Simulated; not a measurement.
## The substitutional impurity Si_O in ZrO2 (P2_1/c) at charge 0

One charge state (0) of a substitutional impurity in ZrO2 (P2_1/c), run in a cell of 96 host atoms with 1 O taken out and 1 Si put in.

Program: an electronic-structure code. Level of theory: plane-wave PAW DFT, r2SCAN and PBEsol; relaxation and single points of a defect supercell. Results are calculated unless marked as measured.

Most raw output is cut from this account.

## Step 1: Set-up

The cell holds 96 atoms: 32 Zr, 63 O and 1 Si. Its edges and angles: a = 10.304 Å, b = 10.454 Å, c = 10.658 Å, α = 90.0°, β = 99.4°, γ = 90.0°. It derives from ZrO2 (space group P2_1/c). Nearest the centre at fractional (0.465, 0.417, 0.578): Si24 at 0.00 Å, Zr14 at 2.05 Å, Zr88 at 2.07 Å, Zr1 at 2.16 Å, O10 at 2.55 Å, O77 at 2.58 Å, O23 at 2.80 Å, O11 at 2.80 Å.

Known beforehand: the electronic dielectric constant, principal values (4.99, 5.46, 5.48), and the static one, principal values (17.55, 22.75, 24.92), computed on the host (DFPT, PBEsol, on the r2SCAN cell), and a cell off the functional's own equilibrium shifts the ionic part.

The cell's shortest repeat is 10.3 Å.

The run is spin-polarised, with the moment locked to 2 μB.

## Step 2: Relaxing the atoms, r2SCAN

Each atom starts 0.05 Å or so off its site in a random direction. Forces are taken at one point at (¼, ¼, ¼). The moment is locked at 2 μB to get this spin state; other moments, where tried, are runs of their own.

File q0_M2.relax/input.yaml:

```yaml
crystal:
  lattice:
    - [5.15224356, 0.0, 0.00176417]
    - [0.0, 5.22701853, 0.0]
    - [-0.87177064, 0.0, 5.25741753]
  atoms:
    - { symbol: Zr, position: [0.7238563, 0.95788826, 0.79024022] }
    - { symbol: Zr, position: [0.7238563, 0.54211174, 0.29024022] }
    - { symbol: Zr, position: [0.2761437, 0.45788826, 0.70975978] }
    - { symbol: Zr, position: [0.2761437, 0.04211174, 0.20975978] }
    - { symbol: O, position: [0.06920479, 0.16631108, 0.84402479] }
    - { symbol: O, position: [0.06920479, 0.33368892, 0.34402479] }
    - { symbol: O, position: [0.55039684, 0.25737204, 0.0220931] }
    - { symbol: O, position: [0.44960316, 0.75737204, 0.4779069] }
    - { symbol: O, position: [0.55039684, 0.24262796, 0.5220931] }
    - { symbol: O, position: [0.44960316, 0.74262796, 0.9779069] }
    - { symbol: O, position: [0.93079521, 0.66631108, 0.65597521] }
    - { symbol: O, position: [0.93079521, 0.83368892, 0.15597521] }
  supercell: [2, 2, 2]
  defects: [{ substitution: { at: 23, symbol: Si } }]
basis:
  ecutwfc: 500
  xc_grid: 2
hamiltonian:
  xc: r2scan
  pseudopotentials: { kind: paw, paw: { folder: soft_1 } }
kpoints:
  mp_grid: { grid: [1, 1, 1], shift: [0.25, 0.25, 0.25] }
magnetization:
  spin_polarized: true
  initial_magnetization: 2
  spin_locking: { lock_magnetization: hard }
scf:
  occupations: { method: fixed }
  max_iter: 60
output:
  forces: true
  charged_corrections:
    epsilon: [[5.41, 0.0, 0.17], [0.0, 5.46, 0.0], [0.17, 0.0, 5.06]]
    static_epsilon: [[24.57, 0.0, 1.56], [0.0, 22.75, 0.0], [1.56, 0.0, 17.9]]
relax:
  f_tol: 0.02
  max_steps: 80
  random_displacement: { amplitude: 0.05, seed: 2975 }
checkpoint:
  write: "../q0_M2.relax.run"
  compress: false
  write_wavefunctions: true
  write_every: 100000
```

Launch:

```bash
$ dft run input.yaml --threads 4 --pin off --max-ram 15073MiB --backend cpu --events-out ev --progress --plain --runs-dir out
```

Wall time 31 min (4 threads of Arm Neoverse V2, shared host); peak memory 7.7 GiB.

Step by step:

| step | energy less that of the first step (eV) | largest force component (eV/Å) |
| --- | --- | --- |
| 1 | 0.0000 | 9.7372 |
| 2 | -4.7644 | 3.6496 |
| 3 | -6.8485 | 1.3964 |
| 4 | -7.3977 | 0.8492 |
| 5 | -7.7247 | 0.7772 |
| 6 | -8.0395 | 0.8127 |
| 7 | -8.3401 | 0.7271 |
| 8 | -8.5682 | 0.3719 |
| 9 | -8.6946 | 0.5705 |
| 10 | -8.7536 | 0.4271 |
| 11 | -8.8003 | 0.4189 |
| 12 | -8.8430 | 0.1669 |
| 13 | -8.8541 | 0.0879 |
| 14 | -8.8580 | 0.0489 |
| 15 | -8.8583 | 0.0693 |
| 16 | -8.8542 | 0.1234 |
| 17 | -8.8584 | 0.0494 |
| 18 | -8.8595 | 0.0134 |
| 19 | -8.8595 | 0.0133 |

Relaxation step 16 was tried and not accepted.

The atoms that moved most (Å, from the sites as typed, ahead of the random displacement):

| atom | dx | dy | dz | length |
| --- | --- | --- | --- | --- |
| Si24 | -0.311 | 0.868 | 0.813 | 1.229 |
| Zr88 | 0.340 | -0.065 | -0.115 | 0.365 |
| O23 | -0.145 | -0.235 | 0.207 | 0.345 |
| O91 | 0.154 | 0.087 | -0.109 | 0.208 |
| O90 | -0.157 | -0.115 | -0.029 | 0.197 |
| O20 | -0.180 | -0.052 | 0.059 | 0.196 |
| O77 | 0.135 | -0.073 | -0.053 | 0.162 |
| Zr14 | -0.117 | -0.055 | 0.078 | 0.151 |

The largest force component ends at 0.0133 eV/Å, within the tolerance of 0.02 eV/Å. The energy fell by 8.86 eV, counted from the randomly displaced start.

Neighbours of Si24 at the end:

| atom | distance (Å) |
| --- | --- |
| O90 | 1.782 |
| Zr88 | 2.474 |
| O43 | 2.588 |
| Zr14 | 2.640 |
| O45 | 2.709 |
| Zr1 | 2.807 |
| Zr13 | 2.816 |
| O23 | 2.842 |

Among the atoms that came to bonding distance: O90–Si24 1.78 Å (from 2.85).

## Step 3: Levels and charges at this geometry

The relaxed structure is kept and the sampling changed to a 2×2×2 shifted mesh. This run also reports how far each state near the gap is spread, and the spin density at the nuclei.

The sampling is now a 2×2×2 shifted mesh.

File q0_M2.point/input.yaml:

```yaml
crystal:
  checkpoint: "../q0_M2.relax.run"
  host: checkpoint
basis:
  ecutwfc: 500
  xc_grid: 2
hamiltonian:
  xc: r2scan
  pseudopotentials: { kind: paw, paw: { folder: soft_1 } }
kpoints:
  mp_grid: { grid: [2, 2, 2], shift: [0.5, 0.5, 0.5] }
magnetization:
  spin_polarized: true
  initial_magnetization: 2
  spin_locking: { lock_magnetization: hard }
scf:
  occupations: { method: fermi_dirac, width: 0.01 }
  max_iter: 60
output:
  forces: true
  eigenvalues: true
  charged_corrections:
    epsilon: [[5.41, 0.0, 0.17], [0.0, 5.46, 0.0], [0.17, 0.0, 5.06]]
    static_epsilon: [[24.57, 0.0, 1.56], [0.0, 22.75, 0.0], [1.56, 0.0, 17.9]]
    defect_position: [0.465398, 0.416844, 0.577988]
  eigenstates: { localisation: true }
  populations: true
  efg: {}
  band_densities: [{ bands: [v1, v1] }, { bands: [c1, c1] }]
  write_density: true
  write_potential: true
  volumetric_format: npy
  elf: true
checkpoint:
  read: "../q0_M2.relax.run"
  write: "../q0_M2.point.run"
  compress: false
  write_wavefunctions: false
  write_every: 100000
```

Wall time 10 min (4 threads); peak memory 12 GiB.

Under r2SCAN at a 2×2×2 shifted mesh the largest force component on this structure is 0.02 eV/Å.

From eigenstates.tsv, first k-point; energies on the run's zero. The participation number counts the atoms that a state is spread over, of 96; bands count from 0.

| spin | band | energy (eV) | occupation | participation | largest share on | share |
| --- | --- | --- | --- | --- | --- | --- |
| down | 376 | 9.752 | 1.00 | 50.1 | O42 | 0.06 |
| down | 377 | 9.784 | 1.00 | 42.9 | O65 | 0.04 |
| down | 378 | 9.860 | 1.00 | 28.2 | O12 | 0.07 |
| down | 379 | 9.994 | 1.00 | 23.0 | O42 | 0.07 |
| down | 380 | 10.026 | 1.00 | 18.9 | O23 | 0.16 |
| down | 381 | 12.217 | 1.00 | 6.6 | Si24 | 0.35 |
| down | 382 | 13.931 | 0.00 | 8.5 | Si24 | 0.30 |
| down | 383 | 14.409 | 0.00 | 52.3 | Zr88 | 0.06 |
| down | 384 | 14.495 | 0.00 | 58.3 | Zr88 | 0.04 |
| down | 385 | 14.607 | 0.00 | 47.5 | Zr87 | 0.06 |
| down | 386 | 14.664 | 0.00 | 40.6 | Zr14 | 0.08 |
| up | 378 | 9.805 | 1.00 | 40.1 | O42 | 0.06 |
| up | 379 | 9.944 | 1.00 | 19.4 | O12 | 0.09 |
| up | 380 | 9.996 | 1.00 | 21.4 | O42 | 0.07 |
| up | 381 | 11.957 | 1.00 | 6.5 | Si24 | 0.35 |
| up | 382 | 12.674 | 1.00 | 5.8 | Si24 | 0.38 |
| up | 383 | 13.864 | 1.00 | 10.4 | Zr14 | 0.21 |
| up | 384 | 14.421 | 0.00 | 54.1 | Zr14 | 0.05 |
| up | 385 | 14.484 | 0.00 | 45.9 | Zr14 | 0.07 |
| up | 386 | 14.586 | 0.00 | 48.1 | Zr14 | 0.05 |
| up | 387 | 14.599 | 0.00 | 34.1 | Zr88 | 0.08 |
| up | 388 | 14.684 | 0.00 | 52.5 | Zr63 | 0.04 |

Under r2SCAN at the first k-point of a 2×2×2 shifted mesh, the highest filled state is spin up, spread over 10 of 96 atoms, and the lowest empty one, 0.07 eV above it, is spin down, spread over 9 of 96 atoms.

Valence electrons by atom (Löwdin), nearest atoms first, with the excess over far atoms of the same element, which can also hold differences between inequivalent host sites (the log counts sites from 0):

| atom | distance from the centre (Å) | electrons | excess |
| --- | --- | --- | --- |
| Si24 | 1.23 | 3.897 | - |
| Zr14 | 2.19 | 10.679 | 0.227 |
| Zr1 | 2.20 | 10.576 | 0.124 |
| Zr88 | 2.32 | 10.752 | 0.300 |
| O10 | 2.46 | 6.750 | 0.028 |
| O77 | 2.63 | 6.698 | -0.024 |
| O90 | 2.71 | 6.722 | 0.000 |
| O11 | 2.76 | 6.705 | -0.017 |

The largest moments in the atoms' spheres: Zr88 0.13, Zr14 0.11, Si24 0.11, O90 0.07, Zr1 0.06, O43 0.05 μB.

Contact couplings A = (2/3) μ0 ge μB gN μN ρs / (2S h), for each element's most abundant magnetic isotope:

| atom | isotope | distance from the centre (Å) | contact spin density (e/Å³) | A (MHz) |
| --- | --- | --- | --- | --- |
| Si24 | 29Si | 1.23 | 1.05 | -69.0 |
| Zr14 | 91Zr | 2.19 | 1.86 | -57.4 |
| O90 | 17O | 2.71 | 1.00 | -45.0 |
| O43 | 17O | 3.03 | 0.572 | -25.7 |
| Zr1 | 91Zr | 2.20 | 0.602 | -18.6 |
| Zr88 | 91Zr | 2.32 | 0.591 | -18.3 |
| O21 | 17O | 4.34 | 0.211 | -9.5 |
| O10 | 17O | 2.46 | 0.209 | -9.4 |
| O68 | 17O | 2.99 | 0.206 | -9.3 |
| O23 | 17O | 3.10 | 0.164 | -7.4 |

Spin density in the bc plane at fractional x = 0.465, through the centre, with atoms of O and Si within 0.45 Å of it.

Ten even steps from '0' (-1.56 × 1e-2 e/Å³) to '9' (9.21 × 1e-2 e/Å³), each cell a mean:
```
11111111111111111111111111111
11111111111111111111111111111
11111112321111111111111111111
11111111375111211111111111111
11111111253113332111111111111
11111111111235653111111111111
11111111234578862111111111111
11111111479997531132222211111
11111112489962232122222211111
11111111356520255211121111111
11111111233211365211111111111
11111111122112343211111111111
11111111111111221111111111111
11111111111111111111111111111
11111111111111111111111111111
11111111121111111111111111111
11111111111111111111111111111
11111111111111111111111111111
11111111111111111111111111111
11111111111111111111111111111
11111111111111111111111111111
11111111111111111111111111111
11111111111111111111111111111
11111111111111111111111111111
```
Columns run along b (10.5 Å), rows up along c (10.7 Å). Atoms in or near the plane, at fractional coordinates: O at (0.33, 0.33), O at (0.42, 0.08), O at (0.31, 0.85), Si at (0.50, 0.66), O at (0.83, 0.33), O at (0.92, 0.08), O at (0.83, 0.83), O at (0.92, 0.58).

Valence density in the bc plane at fractional x = 0.465, through the centre, with atoms of O and Si within 0.45 Å of it. It is the smooth field of the valence electrons, not physical close to the nuclei.

Values in e/Å³, 13 rows by 16 columns, each cell a mean:
```
0.5 0.5 0.2 0.1 0.2 0.3 0.2 0.3 0.4 0.7 0.2 0.0 0.1 0.1 0.2 0.3
0.5 0.7 0.2 0.3 2.8 3.8 0.6 0.3 0.5 0.8 0.3 0.1 1.0 3.0 0.9 0.3
0.1 0.1 0.1 0.2 1.7 2.2 0.4 0.2 0.2 0.1 0.1 0.2 1.5 4.6 1.2 0.1
0.0 0.1 0.4 0.4 0.3 0.2 0.2 0.3 0.3 0.4 0.8 0.4 0.3 0.4 0.2 0.1
0.1 0.2 0.9 0.8 0.3 0.2 0.3 0.3 0.2 0.7 1.7 0.9 0.3 0.4 1.5 1.0
0.3 0.1 0.2 0.2 0.1 0.1 0.2 0.4 0.3 0.2 0.2 0.2 0.1 0.7 4.9 3.2
0.2 0.2 0.1 0.0 0.0 0.1 0.1 0.2 0.2 0.2 0.1 0.0 0.0 0.2 0.6 0.5
0.7 1.0 0.3 0.1 0.3 0.9 0.4 0.4 0.6 0.6 0.2 0.1 0.3 0.7 0.3 0.3
0.2 0.3 0.1 0.2 1.9 5.7 1.5 0.2 0.3 0.3 0.1 0.2 1.9 5.7 1.4 0.2
0.0 0.1 0.1 0.2 0.6 1.3 0.4 0.1 0.0 0.1 0.1 0.2 0.6 1.5 0.4 0.1
0.1 0.2 0.7 0.7 0.4 0.2 0.3 0.2 0.1 0.2 0.7 0.7 0.4 0.2 0.3 0.2
0.2 0.1 0.5 0.4 0.3 0.6 4.1 3.1 0.3 0.1 0.4 0.5 0.3 0.7 4.2 2.8
0.2 0.1 0.1 0.1 0.1 0.3 2.1 1.7 0.2 0.1 0.1 0.1 0.1 0.4 2.4 1.7
```
Columns run along b (10.5 Å), rows up along c (10.7 Å). Atoms in or near the plane, at fractional coordinates: O at (0.33, 0.33), O at (0.42, 0.08), O at (0.31, 0.85), Si at (0.50, 0.66), O at (0.83, 0.33), O at (0.92, 0.08), O at (0.83, 0.83), O at (0.92, 0.58).

ELF in the bc plane at fractional x = 0.465, through the centre, with atoms of O and Si within 0.45 Å of it. It is the smooth field of the valence electrons, not physical close to the nuclei.

Ten even steps from '_' (0.01) to '@' (0.85), each cell a mean:
```
..--**++::____..::..__......__::++**++::__________..::..__
::++%%%%++__..**%%##++::__....--##@@%%==____--++==::____..
::**%%%%==__==@@@@%%@@**......==%%@@%%==__::##@@@@%%==....
..==**++..__++@@##++%%%%::____::++**==..__++@@%%**%%%%::__
__....______--%%@@%%%%++..::--::..________==%%%%**%%%%==__
________......::++**==::==##%%**::....::....++%%%%%%**::__
____..==****--..__....==##%%%%++==++####++..__::::::..____
..__--##@@%%++::....==##%%**++--++%%@@@@%%--______::==++==
==__::##@@@@**::..::++%%%%**==--==##@@@@%%==____--%%@@@@%%
**..__--**##==..__::**%%@@@@%%**====**##**::__..##@@**##@@
**..____..::..____::++##@@@@@@%%==....::..____--%%@@####@@
::__....____________::==++++++--..____________..++%%%%%%**
..--****==..____......______....::==--..__________..::..__
::++%%%%**::__::++****::__..::::++##**--____--++++--____..
::**%%%%**....**@@@@@@##::..::--++##**::__--%%@@@@%%==....
..==**++--__::%%@@****@@++..__..==++--____++@@##++%%##::__
__....______::##@@##%%@@**..____....______==%%%%##@@%%==__
________....__::**%%%%**--__________........==##%%%%++::__
____..==**++::__....::..__________::++**==..__..::....____
..__--##@@%%==....__..==++++--__..++%%%%**--..____::==++==
==__::##@@%%==::....++@@@@@@##::__==%%%%**--....--%%@@@@%%
**..__--****--____--%%%%++%%%%==__..++**++..__..##@@****@@
**..____......____==%%%%##%%%%--______....____::%%@@####@@
::__..____________..++%%%%##==......__________..++##%%%%++
```
Columns run along b (10.5 Å), rows up along c (10.7 Å). Atoms in or near the plane, at fractional coordinates: O at (0.33, 0.33), O at (0.42, 0.08), O at (0.31, 0.85), Si at (0.50, 0.66), O at (0.83, 0.33), O at (0.92, 0.08), O at (0.83, 0.83), O at (0.92, 0.58).

## Step 4: Single point, PBEsol

PBEsol on the same structure is run to see how far the result rests on the functional, though not on the errors that semilocal functionals share; the sampling changes too, to one point at (¼, ¼, ¼), so differences hold both changes.

The sampling is now one point at (¼, ¼, ¼).

File q0_M2.pbesol/input.yaml:

```yaml
crystal:
  checkpoint: "../q0_M2.relax.run"
  host: checkpoint
basis:
  ecutwfc: 420
  xc_grid: 2
hamiltonian:
  xc: pbesol
  pseudopotentials: { kind: paw, paw: { folder: soft_1 }, xc_functional: pbe }
kpoints:
  mp_grid: { grid: [1, 1, 1], shift: [0.25, 0.25, 0.25] }
magnetization:
  spin_polarized: true
  initial_magnetization: 2
  spin_locking: { lock_magnetization: hard }
scf:
  occupations: { method: fermi_dirac, width: 0.01 }
  max_iter: 60
output:
  forces: true
  eigenvalues: true
  charged_corrections:
    epsilon: [[5.41, 0.0, 0.17], [0.0, 5.46, 0.0], [0.17, 0.0, 5.06]]
    static_epsilon: [[24.57, 0.0, 1.56], [0.0, 22.75, 0.0], [1.56, 0.0, 17.9]]
    defect_position: [0.465398, 0.416844, 0.577988]
checkpoint:
  write: "../q0_M2.pbesol.run"
  compress: false
  write_wavefunctions: false
  write_every: 100000
```

It took 1.7 min on 4 threads; peak memory 4.9 GiB.

Under PBEsol at one point at (¼, ¼, ¼) the largest force component on this structure is 0.33 eV/Å, so it isn't at rest in these settings.

The largest moments in the atoms' spheres: Zr88 0.12, Si24 0.10, Zr14 0.09, O90 0.06, Zr1 0.05, O43 0.04 μB.

From the caveats of place-levels on the r2SCAN run of this state at a 2×2×2 shifted mesh, each cut to its opening words:

- charge 0 (2 μB): its alignment with the host at atomic sites is doubtful: the mean over the far sites moves by +0.0532 eV from their farther parts to their nearer, more than [...]
- charge 0 (2 μB): flagged: stability check not made

## Step 5: What came out

```yaml
charge: 0
total_moment: 2.00 μB, locked in the input
energy_over_the_lowest_state_of_this_charge_uncorrected: 0.63 eV
energy_gained_in_the_first_finished_relaxation_of_this_state_as_set_up: 8.86 eV, from the randomly displaced start
largest_displacement_from_the_ideal_sites_r2scan: 1.23 Å
neighbours_of_si24_r2scan: O 1.78, Zr 2.47, O 2.59, Zr 2.64, O 2.71, Zr 2.81, Zr 2.82, O 2.84 Å
move_of_si24_off_its_site: 1.23 Å
highest_filled_state_at_the_first_k_point: spin up, spread over 10 of 96 atoms
lowest_empty_state_at_the_first_k_point: 0.07 eV above it, spin down, spread over 9 of 96 atoms
largest_contact_hyperfine_coupling: -69 MHz (29Si, Si24)
```

What this shows: At charge 0 the cell relaxes by 8.86 eV from its start (a figure that depends in part on that start) in its first finished relaxation; after the last one (r2SCAN) atoms stand up to 1.23 Å from the ideal sites; at the first k-point the highest filled state is spread over 10 of 96 atoms and the lowest empty one lies 0.07 eV above it. place-levels (r2SCAN) holds charge 0 at 0 μB (lowest) and 2 μB (0.63 eV over the lowest), and puts (0/−1) at 4.05 eV (no change of the lowest state) above the valence top, with a gap of 4.16 eV. Another run of this charge, with another spin or start, lies 0.63 eV lower under r2SCAN at a 2×2×2 shifted mesh, so this is not the ground state. The energy fell by 8.860 eV from the randomly displaced start; against the sites as typed, Si24 ends farthest off, by 1.23 Å. Si24 ends 1.23 Å from where it was put, so the defect's name tells the start alone. Keep in mind: r2SCAN makes the gap too small and tends to spread out bound carriers.

[Logs are printed without paths, hosts, clocks, repeated set-up lines and the standing remarks that a program may print on its own settings, such as how far it seeks lower states.]

[Hosts, paths, dates, database ids (printed as entryN), source tags and the programs' standing remarks are cut or masked in the printed files.]

[A defect's name tells the site on which it was built; relaxed atoms can leave that site.]

[For some hosts the program warned that the k-mesh of the response run may be too coarse for force constants and the static dielectric constant; such warnings are not shown here.]
